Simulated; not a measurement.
# Angle-resolved view of the (210) face of CsCl-type RuSi (slab Ru8Si9), part 2 of 3

How far below the vacuum do the levels of the (210) face of CsCl-type RuSi (slab Ru8Si9) lie, and where along the normal do they sit?

DFT, PBEsol, plane-wave PAW, default files, scalar-relativistic (the session's first sound run).

So far, work function, upper face (eV): step 2 (relaxation) 4.67.

**3. Bands by layer**

This is the main run. States are solved along the surface zone's path and weighed by where they lie along the normal, since photoemission sees the top layers.

Contents of input.yaml:

```yaml
crystal:
  lattice:
    - [2.91612407, 0.0, 0.0]
    - [0.0, 6.5206516513, 0.0]
    - [0.0, 0.0, 26.4330426421]
  atoms:
    - { symbol: Si, position: [0.5, 0.6974736848, 0.6925140678] }
    - { symbol: Ru, position: [1.0, 0.4235565399, 0.6681013953] }
    - { symbol: Si, position: [0.5, 0.1295720045, 0.6505710083] }
    - { symbol: Ru, position: [1.0, 0.8383747449, 0.624949289] }
    - { symbol: Si, position: [0.5, 0.5244865851, 0.5990730317] }
    - { symbol: Ru, position: [1.0, 0.226084836, 0.574005688] }
    - { symbol: Si, position: [0.5, 0.926084836, 0.549337125] }
    - { symbol: Ru, position: [1.0, 0.626084836, 0.524668563] }
    - { symbol: Si, position: [0.5, 0.326084836, 0.5] }
    - { symbol: Ru, position: [1.0, 0.026084836, 0.475331437] }
    - { symbol: Si, position: [0.5, 0.726084836, 0.450662875] }
    - { symbol: Ru, position: [1.0, 0.426084836, 0.425994312] }
    - { symbol: Si, position: [0.5, 0.1276830869, 0.4009269683] }
    - { symbol: Ru, position: [1.0, 0.8137949271, 0.375050711] }
    - { symbol: Si, position: [0.5, 0.5225976675, 0.3494289917] }
    - { symbol: Ru, position: [1.0, 0.2286131321, 0.3318986047] }
    - { symbol: Si, position: [0.5, 0.9546959872, 0.3074859322] }
kpoints:
  mp_grid: { grid: [12, 6, 1] }
scf:
  occupations: { method: fermi_dirac, width: 0.05 }
  n_extra_bands: 15
hamiltonian:
  xc: pbesol
  pseudopotentials: { kind: paw }
output:
  forces: true
  write_potential: true
  volumetric_format: []
  dos:
    projected:
      site_lists:
        layer_1: [0]
        layer_2: [1]
        layer_3: [2]
        middle: [6, 7, 8, 9, 10]
        other_layers: [3, 4, 5, 11, 12, 13, 14, 15, 16]
    de: 0.05
    e_range: [-30, 12]
    method: { smearing: { sigma: 0.15, scheme: gaussian } }
  eigenstates:
    kpoints:
      - [0.5, 0.0, 0.0]
      - [0.45833333, 0.0, 0.0]
      - [0.41666667, 0.0, 0.0]
      - [0.375, 0.0, 0.0]
      - [0.33333333, 0.0, 0.0]
      - [0.29166667, 0.0, 0.0]
      # [... 28 more points ...]
      - [0.5, 0.16666667, 0.0]
      - [0.5, 0.08333333, 0.0]
    e_range: [-8.0, 4.0]
    unfold:
      supercell_matrix: [[1, 0, 0], [0, 1, 0], [0, 0, 1]]
      layers:
        axis: 3
        edges: [0.15616, 0.387988, 0.419496, 0.580504, 0.61201, 0.843838]
```

Command:

```
$ dft run input.yaml --threads 4 --pin off --max-ram 14336MiB --backend cpu --events-out ev --progress --plain --runs-dir out
```

Numbers of over 12 decimals in the logs are rounded to 6 here.

Output:

```text
[...]
Crystal: 17 atoms, lattice volume = 502.625 Å³
Basis set: ecut = 420 eV, 9773 PW (Γ), exchange–correlation on 40×90×360 points (8 copies of the dense FFT grid, shifted against one another)
Bands: 97, of which v1, the nominal top of the filled ones, is band 82 counted from 1 (81 counted from 0)
Symmetry: 4 space group operations
[...]
k-points: 28 of 72
[...]
SCF iter   1: F=—  HF=-52132.222153 eV  |F-HF|=—  |Δ(HF+E_count)|=         —  Δρ=6.25e-3  dr2=1.87e-1  ethr=1.77e-3  ⟨swp⟩=10.9  Hψ=14800  notcnv=0  defer=46
[...]
SCF iter   9: F=-52132.193369 eV  HF=-52132.193369 eV  |F-HF|=5.51e-8  |Δ(HF+E_count)|=   1.93e-7  Δρ=1.94e-6  dr2=2.29e-8  ethr=6.10e-11  ⟨swp⟩=25.5  Hψ=25822  notcnv=0
SCF 1 converged in 9 iterations: F = -52132.193369 eV  dr2 = 2.29e-8
[...]
NSCF: frozen V_eff on 36 k-points
[...]
SCF converged after 9 iterations
Free energy (F): -52132.193369 eV
[...]
Internal energy: -52132.159328 eV  (E = F + TS)
E sigma→0 (E₀):  -52132.176349 eV
Entropy (-TS):   -0.034041 eV (-2.002 meV/atom)
Fermi energy:    5.336985 eV
[...]
--- Forces (eV/Å), atoms counted from 1 ---
  atom   1  Si     0.00000000     0.00840869     0.01796918
  atom   2  Ru     0.00000000     0.00876700    -0.02863969
  atom   3  Si     0.00000000    -0.00005266     0.02868522
  atom   4  Ru     0.00000000     0.00284336    -0.01320567
  atom   5  Si     0.00000000    -0.01534610    -0.00477093
  atom   6  Ru     0.00000000    -0.22742015    -0.73854044
  atom   7  Si     0.00000000     0.14630944     0.16886360
  atom   8  Ru     0.00000000     0.17057918     0.41099094
  atom   9  Si     0.00000000     0.00000000     0.00000000
  atom  10  Ru     0.00000000    -0.17057918    -0.41099094
  atom  11  Si     0.00000000    -0.14630944    -0.16886360
  atom  12  Ru     0.00000000     0.22742015     0.73854044
  atom  13  Si     0.00000000     0.01534610     0.00477093
  atom  14  Ru     0.00000000    -0.00284336     0.01320567
  atom  15  Si     0.00000000     0.00005266    -0.02868522
  atom  16  Ru     0.00000000    -0.00876700     0.02863969
  atom  17  Si     0.00000000    -0.00840869    -0.01796918
  max |Σ_I F_I| component: 2.08e-17 eV/Å
--- Band table (eV; the first three rows and the last of 28) ---
  k-point 0: bands = [... 78 lower, 4.3684, 4.3845, 4.4729, 4.6173, 4.7387, 5.7905, 5.8018, 6.3296, ... 11 higher]
  k-point 1: bands = [... 78 lower, 4.2317, 4.4122, 4.5479, 4.6320, 4.7424, 5.6858, 5.8170, 6.2798, ... 11 higher]
  k-point 2: bands = [... 78 lower, 4.1470, 4.4637, 4.5990, 4.6840, 4.7499, 5.5790, 5.6994, 6.2067, ... 11 higher]
  k-point 27: bands = [... 78 lower, 5.0739, 5.1221, 5.3108, 5.4303, 6.0325, 6.1943, 6.2124, 6.3673, ... 11 higher]
```

Elapsed: 76 s, on 4 threads of Arm Neoverse V2, shared host; peak memory 2.3 GiB; 5 min of CPU time.

The column dr2 measures how far the density is from self-consistency, as an energy; F and HF (Harris–Foulkes) agree once it is small.

Numbers from this step:

```yaml
free_energy: -52132.1934 eV
energy_at_zero_smearing: -52132.1763 eV
smearing_term_ts: 0.03404 eV
fermi_energy: 5.337 eV
zero_of_energy: Fermi level
share_of_occupied_states_in_no_projected_shell: 0.0148 of the occupied states in the window
dos_at_the_fermi_level: 4.180 states/eV/cell
work_function_upper_face: 4.640 eV
work_function_lower_face: 4.640 eV
```

A(k,E), total over k along the path and E. Zero: Fermi level.

Ten even steps from '0' (0.1 eV⁻¹) to '9' (14.6 eV⁻¹), each cell a mean:
```
1123214311112221011110112333100013111
2222243241100012211112445422221112112
6543422334544442333444322355446555876
3455453232122333333321001123456655443
5433220000222222222222224432111122345
3311012210000000000000022123444432233
5563100012222233343322311222211134465
4444432113566654333454211114333323644
4455545566666666655555543344433366454
4445876897443344444565555765567753334
1111378766654467899856778765544222211
5566655533468767777775566543333343345
5444434366655554333345544465666567655
3333333433444443311111355444432444333
4332322334543444466654422233445432234
1123345565322333445577655321222223321
3333445423333323333323455421223233233
2334454211110123332223343464211232332
5545522233322211112210003445544334345
0011001001121220100000110011322331100
1100000110000002111110000000133212111
2200000001111110000000000011111122222
```
Columns: k along the path (Å⁻¹) from 0 to 3.12 (not evenly spaced); rows upwards: E (eV) from -7.7 to 2.44.

A(k,E), top over k along the path and E. Zero: Fermi level.

Ten even steps from '0' (0.01 eV⁻¹) to '9' (3.82 eV⁻¹), each cell a mean:
```
1123212301112221001110122333200012211
3222232231000012221223333322221111113
4432312323333332333332111343334445664
3365564333112211111100001123455544223
4333331000333343433334335543110122344
2212113310000000011000032134555433322
7764100024222222333223422222222234577
5544542112466654322365221113344323555
3344455665667767777764443343332255343
3334555676433334444555544544455532223
0001245544454457899745667644322111210
4555543323568767666784333322333342334
5444545466533233222135434565555556655
3333444543344332110111476655422234323
4332222334433333344444432233455442334
2223456544222233344465444321223224322
3334443312233222223222344321233332223
2232222111100122231222222344322332222
3322211121122101101110001224444333333
0010000001111220000000100000111111000
1100000000000001101010000000011002111
3300000000000000000000000011000111233
```
Columns: k along the path (Å⁻¹) from 0 to 3.12 (not evenly spaced); rows upwards: E (eV) from -7.7 to 2.44.

A(k,E), middle over k along the path and E. Zero: Fermi level.

Values in eV⁻¹, 12 rows by 16 columns, each cell a mean:
```
0.9 1.4 2.3 1.9 0.7 0.6 0.9 0.7 0.7 1.0 2.1 1.8 1.1 0.5 1.0 0.6
3.0 2.8 1.9 1.8 2.3 2.7 2.7 2.6 2.7 2.3 1.5 2.3 2.7 3.7 3.8 3.7
2.7 1.6 0.9 0.3 0.5 0.6 0.5 0.6 0.5 0.4 1.2 1.1 1.4 1.3 1.4 2.5
2.2 1.4 0.5 0.4 0.8 1.5 1.7 1.7 1.5 0.8 0.8 1.2 1.2 1.1 1.7 2.1
2.8 3.3 2.0 2.5 3.3 3.0 2.5 1.6 1.8 3.1 1.8 2.1 2.3 2.2 3.1 2.8
1.6 2.4 5.3 4.9 3.3 2.0 3.0 3.7 3.9 3.2 4.0 4.2 3.7 3.4 2.2 1.7
2.7 3.3 3.0 2.7 3.0 4.2 3.7 3.8 3.6 3.6 3.9 3.2 2.4 2.2 2.7 2.5
2.3 1.4 0.9 1.6 2.9 2.8 2.8 2.3 1.8 1.5 1.2 1.3 2.4 2.8 2.0 2.4
1.4 1.3 2.0 3.3 2.5 2.1 2.4 2.9 3.4 3.5 2.8 1.6 1.3 1.4 1.5 1.5
2.2 3.5 3.9 2.1 1.0 1.0 1.5 1.7 2.0 2.5 3.0 2.9 1.4 1.0 1.9 2.1
1.8 1.7 1.1 0.9 1.6 1.6 0.9 0.7 0.4 0.6 1.0 1.9 2.9 2.6 2.1 1.8
0.9 0.3 0.1 0.5 0.6 0.5 0.7 0.5 0.5 0.1 0.1 0.4 1.3 1.9 1.6 0.9
```
Columns: k along the path (Å⁻¹) from 0 to 3.12 (not evenly spaced); rows upwards: E (eV) from -7.7 to 2.44.

Peaks of A(k,E) at the labelled points: for each region the eleven nearest the zero at most, each over 6 % of that point's highest, and the highest may be left out; weight and spread sum the levels within three half widths or 0.3 eV, so near peaks share levels. Peaks of the spectral function, the first 40 of 132 rows:

```tsv
point	weight on	E (eV)	A (1/eV)	weight near the peak	rms spread of levels (eV)
X	total	-0.96	8.536	5	0.191
X	total	-0.8	14.44	6	0.125
X	total	-0.62	17.87	6	0.132
X	total	-0.42	7.936	4	0.098
X	total	0	8.293	4	0.104
X	total	0.12	9.455	4	0.104
X	total	0.24	14.25	4	0.104
X	total	0.6	13.98	3	0.081
X	total	0.76	8.015	4	0.181
X	total	1.04	8.968	5	0.182
X	total	1.16	10.5	6	0.128
X	top	-1.22	1.653	0.644	0.163
X	top	-0.96	2.299	1.523	0.175
X	top	-0.8	4.53	1.947	0.119
X	top	-0.64	6.045	2.06	0.133
X	top	-0.42	2.827	1.438	0.101
X	top	0	1.237	0.684	0.099
X	top	0.14	1.489	0.684	0.099
X	top	0.24	2.888	0.684	0.099
X	top	0.6	3.663	0.71	0.074
X	top	0.76	1.527	0.941	0.184
X	top	1.04	1.922	1.121	0.176
X	middle	-0.96	2.747	1.338	0.19
X	middle	-0.8	3.648	1.445	0.136
X	middle	-0.62	4.146	1.239	0.122
X	middle	-0.42	1.306	0.729	0.081
X	middle	0	4.578	2.052	0.104
X	middle	0.12	5.089	2.052	0.104
X	middle	0.24	6.495	2.052	0.104
X	middle	0.6	4.994	1.216	0.084
X	middle	0.78	3.943	1.623	0.176
X	middle	1.06	4.184	2.768	0.196
X	middle	1.14	6.517	2.78	0.135
Γ	total	-1.62	15.62	4	0.117
Γ	total	-1.38	9.813	6	0.169
Γ	total	-1.24	18.87	6	0.16
Γ	total	-0.96	15.06	6	0.187
Γ	total	-0.88	10.76	5	0.142
Γ	total	-0.72	8.89	5	0.142
Γ	total	-0.6	8.078	3	0.109
```

The DOS has structure finer than the step of the table below, so its rows give means over 0.5 eV, whole bins alone (the curve runs from -14.7 to 2.17 eV). Peaks (eV: height): total -5.92: 11.8, -4.62: 13.5, -1.73: 19.2, 1.27: 14.8; Ru 4d -4.83: 8.96, -1.73: 15.7, 1.27: 8.91; Si 3p -5.92: 5.12, -5.33: 4.56, -4.53: 4.21, 1.27: 4.12; Si 3s -9.32: 4.42, -8.72: 3.73, 1.38: 1.06; Ru 5s -11.93: 0.768, -10.82: 0.942, -10.32: 0.680, -5.92: 0.628.

* holds the states left over by the projection beside any projected weight of its own. The DOS by E, zero at the Fermi level; means over each step; values in states/eV/cell:

```tsv
E (eV)	total	Ru 4d	Si 3p	Si 3s	Ru 5s	Ru 5p*
-13.5	4.4e-5	0	0	1.6e-5	2.6e-5	0
-13.0	0.195	2.3e-4	0.00761	0.0727	0.114	6.5e-4
-12.5	0.774	0.00255	0.0535	0.297	0.415	0.00458
-12.0	1.29	0.0135	0.145	0.529	0.588	0.0129
-11.5	1.63	0.0357	0.242	0.702	0.629	0.0219
-11.0	2.43	0.104	0.429	1.12	0.734	0.0388
-10.5	2.75	0.212	0.533	1.33	0.627	0.0493
-10.0	3.68	0.475	0.682	1.91	0.548	0.0695
-9.5	6.84	1.63	0.972	3.68	0.442	0.117
-9.0	6.70	1.96	0.917	3.48	0.248	0.0965
-8.5	5.74	1.94	0.864	2.74	0.137	0.0683
-8.0	2.36	0.901	0.544	0.819	0.0772	0.0199
-7.5	2.05	0.792	0.665	0.468	0.113	0.0162
-7.0	2.50	0.849	1.11	0.294	0.210	0.0299
-6.5	5.12	2.03	2.34	0.318	0.361	0.0687
-6.0	10.2	4.69	4.44	0.371	0.523	0.144
-5.5	10.2	5.17	4.11	0.401	0.375	0.171
-5.0	11.8	7.56	3.58	0.277	0.179	0.247
-4.5	12.5	8.04	3.82	0.236	0.137	0.260
-4.0	10.5	7.08	2.77	0.306	0.156	0.200
-3.5	13.7	9.96	2.86	0.388	0.291	0.238
-3.0	16.2	12.9	2.51	0.221	0.291	0.265
-2.5	16.3	13.2	2.29	0.174	0.350	0.289
-2.0	17.7	14.5	2.26	0.222	0.320	0.433
-1.5	16.5	13.3	2.04	0.444	0.295	0.470
-1.0	10.9	8.30	1.70	0.411	0.167	0.331
-0.5	7.30	4.63	1.58	0.662	0.148	0.288
0.0	4.72	2.28	1.52	0.523	0.161	0.225
0.5	8.08	3.88	2.90	0.770	0.245	0.276
1.0	11.4	6.76	3.25	0.864	0.230	0.287
1.5	10.9	5.74	3.59	0.946	0.224	0.355
```

Sums over each group's atoms; a table of it gives point samples, which can step over narrow peaks. The DOS of the group by E, zero at the Fermi level; 7 of 14 lines; values in states/eV:

```tsv
E (eV)	other layers: Ru 4d	middle: Ru 4d	other layers: Si 3p	layer 2: Ru 4d	middle: Si 3p	other layers: Si 3s	middle: Si 3s
-14	0	0	0	0	0	0	0
-13	1.1e-4	2.8e-5	0.00265	2.1e-5	0.00135	0.0193	0.0336
-12	0.00874	0.00287	0.0471	0.00152	0.0707	0.255	0.201
-11	0.0572	0.0359	0.197	0.0111	0.175	0.511	0.465
-10	0.240	0.167	0.296	0.0338	0.274	0.724	0.831
-9	1.28	0.433	0.427	0.187	0.308	1.41	0.992
-8	0.507	0.162	0.250	0.106	0.160	0.401	0.0418
-7	0.466	0.311	0.407	0.0484	0.598	0.136	0.0653
-6	3.03	1.46	1.82	0.394	2.28	0.160	0.117
-5	4.53	2.25	1.55	0.708	1.12	0.131	0.0404
-4	4.60	1.45	1.20	0.980	0.807	0.144	0.0383
-3	7.73	3.87	1.09	1.35	0.748	0.105	0.0288
-2	8.93	3.89	1.06	1.65	0.623	0.0992	0.0476
-1	5.24	1.53	0.755	1.32	0.347	0.154	0.119
0	1.34	0.357	0.670	0.389	0.196	0.206	0.168
1	3.96	2.12	1.33	0.628	1.02	0.388	0.276
2	1.43	0.598	1.22	0.330	0.938	0.347	0.343
```

This run's widths, added to any smearing of the DOS itself: Gaussian 0.35 eV, Lorentzian 0.1 eV. The intensity by binding energy, zero at the Fermi level; values in % of the maximum within 13 eV:

```tsv
binding energy (eV)	21.2 eV	60 eV	1486.7 eV	5414.7 eV	8047.8 eV
-1.0	0.707	0.778	0.716	0.751	0.782
-0.5	1.33	1.53	1.36	1.45	1.52
0.0	10.0	12.7	10.4	11.8	13.0
0.5	35.0	42.3	35.4	38.1	40.5
1.0	59.7	65.6	58.9	59.6	60.5
1.5	90.3	93.8	89.6	90.1	90.7
2.0	96.0	93.9	96.4	96.1	95.9
2.5	87.2	83.1	88.3	88.4	88.4
3.0	85.8	84.1	86.5	86.3	86.2
3.5	73.0	82.4	71.3	71.5	72.4
4.0	52.0	57.9	51.9	52.3	52.9
4.5	55.0	58.9	55.9	55.9	56.0
5.0	50.5	52.0	52.1	53.0	53.8
5.5	36.6	40.2	38.7	41.9	44.9
6.0	31.2	33.0	33.9	38.3	42.4
6.5	14.8	15.9	17.0	20.8	24.3
7.0	6.93	7.96	8.59	11.8	14.5
7.5	6.10	7.70	8.08	11.7	14.5
8.0	7.54	11.2	10.5	16.2	20.3
8.5	14.8	24.4	22.9	38.6	50.0
9.0	14.4	22.4	25.3	46.2	61.4
9.5	11.8	17.3	22.9	45.7	62.7
10.0	4.52	8.08	11.2	26.1	38.0
10.5	2.37	5.14	7.29	19.4	29.5
11.0	1.36	3.82	5.72	17.0	26.7
11.5	-	2.29	3.78	12.4	19.9
12.0	-	1.57	2.86	10.0	16.5
12.5	-	0.771	1.68	6.18	10.3
13.0	-	0.299	0.581	1.99	3.29
13.5	-	0.128	0.160	0.343	0.504
14.0	-	0.103	0.118	0.219	0.305
14.5	-	0.0875	0.0975	0.167	0.226
```

Maxima picked by a test of local sharpness, so broad peaks and shoulders can be missing; peaks within 0.45 eV of a curve's cut are left out. Valence peaks, by row:

```tsv
photon energy (eV)	binding energy (eV)	height (% of the maximum within 13 eV)	main shell	its share (%)
21.2	8.65	15.5	Ru 4d	88.67
21.2	4.7	57.26	Ru 4d	97.28
21.2	2.75	89.16	Ru 4d	98.82
21.2	1.8	100	Ru 4d	98.9
60	8.65	26	Ru 4d	52.99
60	4.65	60.32	Ru 4d	85.53
60	3.35	84.46	Ru 4d	90.14
60	2.75	85.51	Ru 4d	93.36
60	1.75	100	Ru 4d	94.01
1487	9.25	25.88	Ru 4d	48.72
1487	8.75	25.85	Ru 4d	51.23
1487	4.7	58.28	Ru 4d	94.78
1487	2.75	90.19	Ru 4d	97.29
1487	1.8	100	Ru 4d	97.16
5415	11.65	12.57	Si 3s	51.22
5415	10.8	19.33	Si 3s	60.15
5415	9.3	49.21	Si 3s	68.69
5415	4.7	58.37	Ru 4d	90.71
5415	2.7	90.15	Ru 4d	93.35
5415	1.8	100	Ru 4d	92.77
8048	11.65	20.44	Ru 5s	52.08
8048	10.8	30.03	Si 3s	56.03
8048	9.35	66.41	Si 3s	73.5
8048	5.85	44.54	Ru 4d	66.22
8048	4.7	58.45	Ru 4d	86.73
8048	2.7	90.08	Ru 4d	89.44
8048	1.8	100	Ru 4d	88.75
```

The planar mean, electrostatic potential oscillates, so the rows of the table below give means over windows of 1 Å about each position, cut where the curve ends. Its maxima inside the range that stand out by 2 % of the span (Å: eV): 10.6: -12.3, 11.9: -12.9, 13.2: -12.9, 14.5: -12.9, 15.9: -12.3. Its minima: 9.0: -15.8, 11.3: -14.1, 12.6: -14.2, 13.8: -14.2, 15.1: -14.1, 17.5: -15.8.

From the Fermi level. Table of planar mean, electrostatic potential by z; means over each step:

z (Å), planar mean, electrostatic potential (eV) and a bar from the least value:
```
        0        4.6 ##############################
        1        4.6 ##############################
        2        4.6 ##############################
        3        4.6 ##############################
        4        4.6 ##############################
        5        4.6 ##############################
        6        4.5 ##############################
        7        2.9 ###########################
        8       -6.7 #############
        9      -15.2 
       10      -13.6 ##
       11      -13.3 ###
       12      -13.4 ###
       13      -13.5 ##
       14      -13.8 ##
       15      -13.6 ##
       16      -13.0 ###
       17      -14.8 #
       18      -12.1 #####
       19        0.1 #######################
       20        4.2 #############################
       21        4.6 ##############################
       22        4.6 ##############################
       23        4.6 ##############################
       24        4.6 ##############################
       25        4.6 ##############################
       26        4.6 ##############################
```

Shapes are the site's partial DOS without matrix elements, which overweights lines from ligand s bands. The intensity by emission energy less the core level's binding energy, zero at the Fermi level; read off at these points; values in % of the unpolarised maximum:

```tsv
emission energy less the core level's binding energy (eV)	Si K-beta	Si K-beta, E along x	Si K-beta, E along y	Si K-beta, E along z	Si L2,3	Ru L-beta2
-14.50	0.687	0.693	0.676	0.691	0.0285	2.09
-14.00	0.830	0.834	0.811	0.843	0.0391	2.35
-13.50	1.07	1.06	1.03	1.12	0.0995	2.68
-13.00	1.64	1.58	1.53	1.81	2.27	3.09
-12.50	2.94	2.85	2.75	3.24	7.79	3.64
-12.00	5.21	4.98	4.81	5.83	14.3	4.39
-11.50	7.93	7.90	7.43	8.46	19.3	5.44
-11.00	11.6	11.5	10.7	12.5	29.0	6.92
-10.50	15.2	15.3	14.3	16.1	36.5	9.02
-10.00	19.3	19.3	18.6	19.9	53.4	11.8
-9.50	23.5	22.5	22.6	25.3	93.9	15.0
-9.00	24.4	24.3	22.7	26.2	93.6	17.6
-8.50	23.1	24.2	21.5	23.6	70.5	19.2
-8.00	21.2	24.5	19.0	20.1	25.0	20.6
-7.50	25.2	29.2	25.5	21.0	12.8	23.0
-7.00	38.3	44.7	40.2	30.0	8.16	27.8
-6.50	64.5	71.4	69.7	52.3	8.60	35.3
-6.00	94.0	103	98.3	80.8	9.78	44.7
-5.72	99.8	109	102	88.5	10.2	50.3
-5.62	99.9	109	101	89.5	10.3	52.2
-5.50	99.5	108	101	90.0	10.5	54.6
-5.42	98.9	106	100	90.2	10.6	56.2
-5.00	94.4	99.0	95.1	89.2	7.74	64.0
-4.50	90.2	99.0	88.3	83.2	6.47	72.2
-4.00	77.7	80.9	79.3	73.0	8.23	80.0
-3.50	72.1	66.3	80.6	69.3	9.93	88.6
-3.00	66.4	58.2	77.2	63.9	6.27	96.3
-2.50	61.2	55.1	64.1	64.4	4.77	99.9
-2.00	57.6	49.6	55.6	67.4	6.33	97.7
-1.50	51.6	40.1	49.1	65.4	11.2	88.1
-1.00	44.3	31.6	41.5	59.6	11.8	72.4
-0.50	36.4	23.1	33.9	51.2	16.5	54.3
0.00	20.1	12.2	18.5	27.2	6.65	38.0
0.50	7.08	4.80	6.51	8.96	0.232	26.0
1.00	3.55	2.67	3.39	4.35	0.0302	18.2
```

Sums over each group's atoms; left-over states aren't shared out by site. Site centres, by row:

```tsv
group	element	shell	occupied states	centre of occupied part (eV)	centre up to the window's top (eV)
layer 1	Si	3s	1.423	-7.062	-6.386
layer 1	Si	3p	2.351	-3.694	-2.188
layer 2	Ru	5s	0.5327	-6.886	-5.792
layer 2	Ru	4d	7.578	-3.169	-2.57
layer 3	Si	3s	1.25	-8.005	-6.674
layer 3	Si	3p	2.482	-4.282	-3.029
middle	Si	3s	3.471	-8.696	-7.107
middle	Si	3p	7.428	-5.258	-3.924
middle	Ru	5s	1.075	-7.888	-7.12
middle	Ru	4d	15.18	-3.577	-2.903
other layers	Ru	5s	2.662	-7.718	-6.91
other layers	Ru	4d	37.91	-3.417	-2.781
other layers	Si	3s	4.906	-8.161	-6.824
other layers	Si	3p	9.769	-4.687	-3.339
```

The spectra weight each projected shell by its atomic cross section (Dirac–Hartree–Slater) and angular factor, for unpolarised light with the analyser at 90° from the beam. Broadening, on top of any smearing of the DOS itself: a Gaussian of 0.35 eV and a Lorentzian of 0.1 eV plus 0 times the binding energy (full widths), Fermi edge at 300 K. Each atom is damped by exp[−depth/(λ cos θ)], θ = 60° from the normal, λ from the universal curve. Curves are cut 10 eV under the photon energy, above any shell that the free atom's threshold puts out of reach, or at the lower edge of the window: 11.2 eV at 21.2 eV, 14.8 eV at 60 eV, 14.8 eV at 1486.7 eV, 14.8 eV at 5414.7 eV and 14.8 eV at 8047.8 eV. A star in tables and legends marks shells that hold the states left over by the projection (1.5 % of the filled ones), a stand-in for orbitals that the files don't project on. Dipole terms alone, which is rough above 3 keV; no background, satellites or final-state effects.

Share of each shell in the spectrum's area (%), by photon energy:

```tsv
shell	21.2 eV	60 eV	1486.7 eV	5414.7 eV	8047.8 eV
Si 3s	1.0	6.2	8.3	19.1	24.7
Si 3p	1.8	9.3	2.2	1.4	1.2
Ru 5s	0.0	0.3	1.3	6.8	11.4
Ru 4d	97.0	84.1	87.9	72.1	61.9
```

Regions along c: top from 16.2 to 22.3 Å, middle from 11.1 to 15.3 Å.

The largest force component on a free atom is 0.029 eV/Å, so the atoms are at rest for these settings too. The work function differs by 0.03 eV from that of the relaxation's coarser mesh, a measure of the mesh error. At the Fermi level the DOS is 4.18 states/eV a cell, and on the broadened curves Ru 4d holds 48 % of the total there.

(Continued in part 3 of 3.)

[Logs are printed without paths, hosts, clocks, repeated set-up lines and the standing remarks that a program may print on its own settings, such as how far it seeks lower states.]

[Hosts, paths, dates, database ids (printed as entryN), source tags and the programs' standing remarks are cut or masked in the printed files.]

[Maps of the electrostatic potential energy from the program leave out the sawtooth potential of an applied field or a dipole correction, so their vacuum need not be flat; work functions include it.]
